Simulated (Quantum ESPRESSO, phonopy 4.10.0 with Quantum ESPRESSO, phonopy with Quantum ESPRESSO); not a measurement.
# MgO (Periclase): linear response and finite displacements, part 2 of 2

Do displaced supercells give the phonons of MgO (Periclase) that linear response gives?

Quantum ESPRESSO 7.5; DFT LDA, scalar-relativistic, plane waves, PseudoDojo norm-conserving pseudopotentials.

So far. Step 9 (Zone-centre analysis): The rule moves no optical mode by more than 0.1 cm⁻¹. Step 12 (The LO-TO splitting (1 0 0)): The field moves one mode, from 409 to 718 cm⁻¹; the others stay. The relaxed cell has a = 4.160 Å (conventional setting).

The database entry behind the starting cell differs from later determinations by our own check (about 0.1 % long), so it need not match the best structure at ambient conditions.

## (16) Force constants by phonopy

Forces over shifts give the constants, and symmetry fills in the rest; only wavevectors that fit the supercell are exact.

This step: DFT LDA, scalar-relativistic, plane waves, PseudoDojo norm-conserving pseudopotentials (phonopy 4.10.0 with Quantum ESPRESSO 7.5).

phonons.py

```python
import numpy as np
from ase.io import read
from phonopy import Phonopy
from phonopy.structure.atoms import PhonopyAtoms

cell = PhonopyAtoms(symbols=['Mg', 'O'],
                    cell=[[-2.08016257, 0.0, 2.08016257], [0.0, 2.08016257, 2.08016257], [-2.08016257, 2.08016257, 0.0]],
                    scaled_positions=[[0.0, 0.0, 0.0], [0.5, 0.5, 0.5]])
ph = Phonopy(cell, supercell_matrix=np.diag([2, 2, 2]), primitive_matrix=np.eye(3))
ph.generate_displacements(distance=0.01)
n = len(ph.supercells_with_displacements)
print('displaced supercells:', n, 'of', len(ph.supercell), 'atoms')
forces = np.array([read(f'disp-{i + 1:03d}.out', format='espresso-out').get_forces() for i in range(n)])
ph.forces = forces - forces.mean(axis=1, keepdims=True)
ph.produce_force_constants()
ph.symmetrize_force_constants()
ph.run_mesh([2, 2, 2], is_gamma_center=True)
for q, w, f in zip(ph.mesh.qpoints, ph.mesh.weights, ph.mesh.frequencies):
    print('q', np.round(q, 4), 'weight', w, 'THz', np.round(f, 3))
ph.run_mesh([15, 15, 15], is_gamma_center=True)
ph.run_thermal_properties(temperatures=[100, 300, 600, 900], cutoff_frequency=0.05)
for t, F, S, C in zip(*ph.thermal_properties.thermal_properties):
    print(f'T {t:.0f} K  F {F:.3f} kJ/mol  S {S:.3f} J/K/mol  Cv {C:.3f} J/K/mol')
```

Started as:

```bash
python phonons.py
```

No LO-TO term; unit eigenvectors of the mass-weighted matrix. Modes at Γ, with each element's share of the kinetic energy:

```csv
mode,frequency (cm⁻¹),symmetry,Mg %,O %
1,0.0,T1u,60,40
2,0.0,T1u,60,40
3,0.0,T1u,60,40
4,409.2,T1u,40,60
5,409.2,T1u,40,60
6,409.2,T1u,40,60
```

Frequencies (cm⁻¹) at each irreducible wavevector; negative means imaginary. Frequencies by wavevector:

| q (fractions) | star | mode 1 | mode 2 | mode 3 | mode 4 | mode 5 | mode 6 |
| --- | --- | --- | --- | --- | --- | --- | --- |
| 0 0 0 | 1 | 0 | 0 | 0 | 409.2 | 409.2 | 409.2 |
| -0.5 0 0 | 4 | 284.8 | 284.8 | 370.7 | 370.7 | 551.7 | 576.3 |
| -0.5 -0.5 0 | 3 | 292.6 | 292.6 | 433.5 | 457.9 | 457.9 | 554 |

Phonopy, LO-TO term from ph.x's tensors. Phonon branches along the path, in cm⁻¹:

```
    point  branch 1  branch 2  branch 3  branch 4  branch 5  branch 6
        Γ         0         0         0       409       409       718
  halfway       221       221       346       432       432       626
        X       293       293       434       458       458       554
  halfway       290       326       428       451       466       543
        U       285       398       411       432       484       517
jump to K       285       398       411       432       484       517
  halfway       231       253       364       373       440       646
        Γ         0         0         0       409       409       718
  halfway       195       195       330       394       394       683
        L       285       285       371       371       552       576
  halfway       291       331       407       439       492       540
        W       352       382       382       439       496       496
  halfway       320       323       422       451       468       534
        X       293       293       434       458       458       554
```

Phonopy on the run's constants, 21x21x21 mesh, Gaussian sigma 5.4 cm-1. Table of phonon density of states by wavenumber; read off at these points; values in 1/cm⁻¹/cell:

```csv
wavenumber (cm⁻¹),Mg,O
0.0,1.0e-5,1.0e-5
20.0,0,0
40.0,9.0e-5,6.0e-5
60.0,8.4e-5,5.7e-5
80.0,3.2e-4,2.0e-4
100.0,4.3e-4,2.7e-4
120.0,5.4e-4,3.3e-4
140.0,9.4e-4,5.6e-4
160.0,0.00111,6.2e-4
180.0,0.00149,7.9e-4
200.0,0.00243,0.00122
220.0,0.00331,0.00144
240.0,0.00477,0.00165
260.0,0.00875,0.00234
280.0,0.0240,0.00331
285.5,0.0251,0.00344
300.0,0.0147,0.00237
320.0,0.00943,0.00159
340.0,0.00754,0.0015
360.0,0.00625,0.00185
380.0,0.00610,0.0151
400.0,0.00734,0.0171
414.2,0.0119,0.0187
420.0,0.0133,0.0180
440.0,0.0110,0.0181
460.0,0.00778,0.0121
480.0,0.00462,0.00861
500.0,0.00190,0.00285
520.0,0.00138,0.00698
540.0,0.00107,0.00816
547.6,0.00106,0.00841
560.0,0.00104,0.00633
580.0,0.00152,0.00463
600.0,0.00161,0.00339
620.0,0.00151,0.00275
640.0,0.00134,0.00224
660.0,0.00115,0.00183
680.0,9.1e-4,0.00141
700.0,6.2e-4,9.4e-4
720.0,8.6e-5,1.3e-4
740.0,0,0
```

The path and the densities of states were interpolated afterwards from the same force constants, with ph.x's ε∞ and Born charges for the LO-TO term.

## (17) Side by side: QE ph.x and QE displaced cells

Worked out from the results:

```yaml
root_mean_square_difference: 0.03 cm⁻¹
largest_difference: 0.04 cm⁻¹
root_mean_square_difference_on_the_path: 0.1 cm⁻¹
largest_difference_on_the_path: 0.1 cm⁻¹
```

The two runs side by side. Further quantities:

```csv
quantity,QE ph.x,QE displaced cells
"CPU time (s, shared host)",810,910
```

The interpolated bands of the two lie on top of each other.

At the solved wavevectors the largest difference (acoustic modes at Γ apart) is 0.007 % of the highest mode.

## (18) What came out

```yaml
space_group_after_relaxation: Fm-3m
volume_per_atom: 9.00 Å³
gap_on_the_k_mesh: 5.06 eV
highest_optical_zone_centre_mode_no_lo_to_term: 409.1 cm⁻¹
highest_mode_moved_by_the_lo_to_term: 717.5 cm⁻¹
mean_high_frequency_dielectric_constant: 3.17
largest_born_charge_in_size_third_of_the_trace: 1.97 e
mean_static_dielectric_constant: 9.75
q_mesh: 2×2×2
lowest_mode_on_the_q_mesh_acoustic_ones_at_the_zone_centre_apart: 284.8 cm⁻¹
imaginary_modes_on_the_q_mesh: none
```

QE ph.x and QE displaced cells agree to 0.04 cm⁻¹ (0.007 % of the highest mode compared) on all solved modes but the acoustic ones at Γ, without the LO-TO term. MgO (Periclase) is dynamically stable on the 2×2×2 mesh; its spectrum reaches 718 cm⁻¹. At the LDA level the optical modes of MgO (Periclase) at the zone centre (no LO-TO term) lie at 409 cm⁻¹. Along the directions run, the highest mode that the macroscopic field moves lies at 717 cm⁻¹. Lattice motion raises the mean dielectric constant from 3.171 to 9.75. The Born charge of O is -1.972 e against a formal charge of -2, close to the ionic value. The Lyddane-Sachs-Teller relation holds: (ωLO/ωTO)² is 3.07 and ε₀/ε∞ is 3.07. These are harmonic frequencies at zero temperature: anharmonic shifts and linewidths and thermal expansion are left out. The q mesh stands for a supercell only 5.9 Å across, so branches between the solved wavevectors are rough.

Comparison with the measured values:

```
                                      quantity  measured  LDA PseudoDojo norm-conserving, Quantum ESPRESSO
                        lattice constant a (Å)   4.21322                                    4.160 (-1.3 %)
                       ε∞ (mean of the tensor)      2.95                                     3.17 (+7.5 %)
infrared mode, TO phonon at Gamma (T1u) (cm⁻¹)     396.5                                      409 (+3.2 %)
```

Measured values from pmc:11084758 (2024) and arxiv:0704.2267 (2007).

**Verdict.** The lattice constant a is off by -1.3 %: fair agreement. The ε∞ is off by +7.5 %: fair agreement. The infrared mode is off by +3.2 %: fair agreement. The grades are ours: good and fair within 0.7 and 1.5 % for the lattice constant a, 7 and 18 % for the ε∞ and 3 and 7 % for the infrared mode. For lattice constants and infrared mode the calculation has a static lattice, without zero-point motion or thermal expansion (measured at up to 295 K).

Measured cost of this study's runs, whether or not they are used above (LDA, MgO), on shared hosts:

| program | run | atoms | k-mesh | cutoff | q-mesh | supercell | hardware | runs | wall time |
| --- | --- | --- | --- | --- | --- | --- | --- | --- | --- |
| Quantum ESPRESSO's pw.x | SCF | 2 | 8×8×8 | 84 Ry | – | – | 4 MPI ranks of Intel Xeon at 2.60GHz (Ice Lake) | 1 | 2.7 s |
| Quantum ESPRESSO's pw.x | cell relaxation | 2 | 10×10×10 | 101 Ry | – | – | 4 MPI ranks of Intel Xeon at 2.60GHz (Ice Lake) | 1 | 20 s |
| Quantum ESPRESSO's pw.x | SCF | 2 | 10×10×10 | 84 Ry | – | – | 4 MPI ranks of Intel Xeon at 2.60GHz (Ice Lake) | 1 | 4.1 s |
| Quantum ESPRESSO's ph.x | phonons by linear response | 2 | 10×10×10 | 84 Ry | 2×2×2 | – | 4 MPI ranks of Intel Xeon at 2.60GHz (Ice Lake) | 1 | 3.3 min |
| Quantum ESPRESSO's q2r.x | real-space force constants | 2 | 10×10×10 | 84 Ry | 2×2×2 | – | 1 thread of Intel Xeon at 2.60GHz (Ice Lake) | 1 | 0.63 s |
| Quantum ESPRESSO's matdyn.x | phonon dispersion | 2 | 10×10×10 | 84 Ry | 2×2×2 | – | 1 thread of Intel Xeon at 2.60GHz (Ice Lake) | 2 | 0.6 to 0.61 s each |
| Quantum ESPRESSO's matdyn.x | phonon density of states | 2 | 10×10×10 | 84 Ry | 2×2×2 | – | 1 thread of Intel Xeon at 2.60GHz (Ice Lake) | 1 | 13 s |
| Quantum ESPRESSO's dynmat.x | zone-centre modes, IR and Raman | 2 | 10×10×10 | 84 Ry | – | – | 1 thread of Intel Xeon at 2.60GHz (Ice Lake) | 3 | 0.58 to 0.6 s each |
| Quantum ESPRESSO's pw.x | SCF | 16 in the unit cell | 5×5×5 | 84 Ry | – | 2×2×2 | 1 thread of Intel Xeon at 2.60GHz (Ice Lake) | 2 | 7.3 to 7.8 min each |

Each time is that of one step. Some steps read the files of earlier runs, which need not all be listed here.

[Host names and launcher messages were left out of these logs when they were recorded.]

[Logs are printed without paths, hosts, clocks, repeated set-up lines and the standing remarks that a program may print on its own settings, such as how far it seeks lower states.]

[Hosts, paths, dates, database ids (printed as entryN), source tags and the programs' standing remarks are cut or masked in the printed files.]
